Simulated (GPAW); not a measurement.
# Cost against accuracy in the optics of NaCl, part 2 of 2

How far do the settings move the optical read-outs of NaCl?

GPAW 26.7.0; DFT, RPBE, plane-wave PAW (GPAW data sets), scalar-relativistic, RPA, optical limit.

So far, electronic dielectric constant ε∞, mean over x, y and z (by symmetry where fewer were run): step 4 (dielectric function, RPA) 3.02.

**7. Fewer bands**

The geometry of step 4 again, with the band count changed.

How many empty bands does the window need?

This step: DFT, RPBE, plane-wave PAW (GPAW data sets), scalar-relativistic, RPA, optical limit (GPAW 26.7.0).

The input, df.py:

```python
from gpaw.response.df import DielectricFunction

df = DielectricFunction('full.gpw', frequencies={'type': 'nonlinear', 'domega0': 0.03, 'omega2': 8},
                        ecut=80,
                        eta=0.1,
                        nbands=10,
                        txt='df.txt')
for direction in ['x']:
    df.get_dielectric_function(xc='RPA', direction=direction, filename=f'df_{direction}.csv')
```

Run with:

```console
$ OMP_NUM_THREADS=1 python df.py
```

Numbers of over 12 decimals in the logs are rounded to 6 here.

The log of the run:

```text
Using integrator: PointIntegrator
NonLinearFrequencyDescriptor(from 0.000 to 36.497 eV, 422 points)
Nonperiodic BCs:  [False False False]
Using integrator: PointIntegrator
NonLinearFrequencyDescriptor(from 0.000 to 36.497 eV, 422 points)
Nonperiodic BCs:  [False False False]

Calculating chi0 body with:
    Ground state adapter containing:
    Number of spins: 1
    Number of kpoints: 1728
    Number of irreducible kpoints: 84
    Number of completely occupied states: 7
    Number of partially occupied states: 7

    Linear response parametrization:
    q_c: [0.0, 0.0, 0.0]
[...]
Calculating chi0 optical extensions with:
    Ground state adapter containing:
    Number of spins: 1
    Number of kpoints: 1728
    Number of irreducible kpoints: 84
    Number of completely occupied states: 7
    Number of partially occupied states: 7

    Linear response parametrization:
    Number of frequency points: 422
    Planewave cutoff: 80.0
    Number of bands: 10
    Number of planewaves: 33
    Broadening (eta): 0.1
Integrating chi0 head and wings.

Symmetries of q_c:
    Direct symmetries (Uq -> q): 48
    Indirect symmetries (TUq -> q): 0
In total 48 allowed symmetries.

84 groups of equivalent kpoints. 95.138889% reduction.

Integral kind: spectral function wings
```

Elapsed: 3.3 s, on 1 thread of Arm Neoverse V1, shared host; peak memory 0.21 GiB.

Numbers from this step:

```
electronic dielectric constant ε∞, mean over x, y and z (by symmetry where fewer were run) : 2.824
```

The runs together. Table of Im ε by photon energy; read off at these points:

| photon energy (eV) | base run | fewer bands |
| --- | --- | --- |
| 0.0 | 0 | 0 |
| 1.0 | 0.00282 | 0.00277 |
| 2.0 | 0.00593 | 0.00585 |
| 3.0 | 0.00976 | 0.00962 |
| 4.0 | 0.0150 | 0.0148 |
| 5.0 | 0.0230 | 0.0227 |
| 6.0 | 0.0377 | 0.0372 |
| 7.0 | 0.0742 | 0.0731 |
| 8.0 | 0.619 | 0.602 |
| 9.0 | 1.85 | 1.81 |
| 10.0 | 5.61 | - |
| 10.2 | 6.73 | - |
| 11.0 | 6.30 | - |
| 11.2 | 6.70 | - |
| 12.0 | 3.33 | - |
| 12.7 | 5.35 | - |
| 13.0 | 2.16 | - |
| 13.9 | 5.55 | - |
| 14.0 | 4.44 | - |
| 15.0 | 1.22 | - |
| 16.0 | 1.08 | - |
| 17.0 | 1.25 | - |
| 18.0 | 1.31 | - |
| 19.0 | 1.31 | - |
| 19.7 | 6.08 | - |
| 20.0 | 2.82 | - |
| 21.0 | 1.76 | - |
| 22.0 | 0.630 | - |
| 23.0 | 0.349 | - |
| 24.0 | 0.333 | - |

ε∞ goes from 3.02 to 2.82, at about the same cost with the bands' step included (this step alone took 3.3 s, against 3.9 s).

**8. Broadening, 0.02 eV**

The broadening is typed; it stands in for lifetimes and for the finite mesh, and it sets peak heights.

df.py: that of step 7 with these lines changed.

```diff
@@ -4,4 +4,4 @@
                         ecut=80,
-                        eta=0.1,
-                        nbands=10,
+                        eta=0.02,
+                        nbands=17,
                         txt='df.txt')
```

Run with:

```console
$ OMP_NUM_THREADS=1 python df.py
```

The log of the run:

```text
Using integrator: PointIntegrator
NonLinearFrequencyDescriptor(from 0.000 to 52.646 eV, 472 points)
Nonperiodic BCs:  [False False False]
Using integrator: PointIntegrator
NonLinearFrequencyDescriptor(from 0.000 to 52.646 eV, 472 points)
Nonperiodic BCs:  [False False False]

Calculating chi0 body with:
    Ground state adapter containing:
    Number of spins: 1
    Number of kpoints: 1728
    Number of irreducible kpoints: 84
    Number of completely occupied states: 7
    Number of partially occupied states: 7

    Linear response parametrization:
    q_c: [0.0, 0.0, 0.0]
[...]
Calculating chi0 optical extensions with:
    Ground state adapter containing:
    Number of spins: 1
    Number of kpoints: 1728
    Number of irreducible kpoints: 84
    Number of completely occupied states: 7
    Number of partially occupied states: 7

    Linear response parametrization:
    Number of frequency points: 472
    Planewave cutoff: 80.0
    Number of bands: 17
    Number of planewaves: 33
    Broadening (eta): 0.02
Integrating chi0 head and wings.

Symmetries of q_c:
    Direct symmetries (Uq -> q): 48
    Indirect symmetries (TUq -> q): 0
In total 48 allowed symmetries.

84 groups of equivalent kpoints. 95.138889% reduction.

Integral kind: spectral function wings
```

Elapsed: 4 s, on 1 thread; peak memory 0.21 GiB.

This step gave:

- electronic dielectric constant ε∞, mean over x, y and z (by symmetry where fewer were run): 3.016

The sum runs over mesh points 0.18 Å⁻¹ apart with no interpolation, so peaks are partly noise of the mesh and static values carry its error.

The Im ε has structure finer than the step of the table below, so its rows give means over 1 eV, whole bins alone (the curve runs from 0 to 25.0 eV). Peaks (eV: height): base run 10.2: 6.90, 11.2: 6.77, 12.7: 5.58, 13.9: 5.89, 15.5: 2.70, 19.7: 6.21; broadening, 0.02 eV 10.2: 8.66, 10.8: 6.55, 11.2: 8.07, 11.3: 8.06, 12.7: 7.54, 13.9: 9.03, 19.7: 8.82.

The runs together. Table of Im ε by photon energy; means over each step:

| photon energy (eV) | base run | broadening, 0.02 eV |
| --- | --- | --- |
| 1 | 0.00283 | 5.7e-4 |
| 2 | 0.00596 | 0.00119 |
| 3 | 0.00981 | 0.00196 |
| 4 | 0.0151 | 0.00301 |
| 5 | 0.0233 | 0.00475 |
| 6 | 0.0385 | 0.00816 |
| 7 | 0.0784 | 0.0175 |
| 8 | 0.689 | 0.605 |
| 9 | 2.21 | 2.18 |
| 10 | 5.23 | 5.46 |
| 11 | 6.09 | 6.35 |
| 12 | 3.73 | 3.53 |
| 13 | 3.18 | 3.23 |
| 14 | 3.80 | 4.00 |
| 15 | 1.85 | 1.72 |
| 16 | 1.42 | 1.40 |
| 17 | 1.21 | 1.20 |
| 18 | 1.29 | 1.28 |
| 19 | 1.56 | 1.30 |
| 20 | 3.22 | 3.37 |
| 21 | 1.56 | 1.55 |
| 22 | 0.751 | 0.688 |
| 23 | 0.381 | 0.339 |
| 24 | 0.361 | 0.340 |

ε∞ stays at 3.02, at about the same cost with the bands' step included (this step alone took 4 s, against 3.9 s).

**9. The ladder**

Missteps, static runs and runs along another axis are left out of this table.

Times include the step that made the bands; memory is that of the last step alone.

Times are for 1 thread of Arm Neoverse V1, shared host. Results by setting:

```
no.                                    run  electronic dielectric constant ε∞, mean over x, y and z (by symmetry where fewer were run)  time  memory (GiB)
  1               dielectric function, RPA                                                                                       3.016  16 s          0.21
  2             local-field cutoff, 100 eV                                                                                       3.012  16 s          0.26
  3                            fewer bands                                                                                       2.824  15 s          0.21
  4  broadening, 0.02 eV (k not converged)                                                                                       3.016  16 s          0.21
```

**10. Outcome**

```yaml
electronic_dielectric_constant_eps_infinity_mean_over_x_y_and_z_by_symmetry_where_fewer_were_run_rpa: 3.02
main_peak_of_im_epsilon_first_axis: 10.3 eV
```

**Reading.** ε∞, missteps apart, moves most in “fewer bands” (-6 %). It changes by under 1 % in “local-field cutoff, 100 eV” and “broadening, 0.02 eV”. On the mesh the gap is 4.62 eV and the least direct gap 4.62 eV. Across the runs of step 9 the electronic dielectric constant ε∞, mean over x, y and z (by symmetry where fewer were run) runs from 2.82 (fewer bands) to 3.02 (broadening, 0.02 eV (k not converged)). Excitons and phonon-assisted transitions are missing; RPBE gaps are as a rule too small, which pulls the onset down and ε∞ up. The sum runs over mesh points, so small or evenly spaced maxima can still be ripples of the mesh.

[Machine, clock and banner lines and Python warnings are left out of the logs.]

[Logs are printed without paths, hosts, clocks, repeated set-up lines and the standing remarks that a program may print on its own settings, such as how far it seeks lower states.]

[Hosts, paths, dates, database ids (printed as entryN), source tags and the programs' standing remarks are cut or masked in the printed files.]
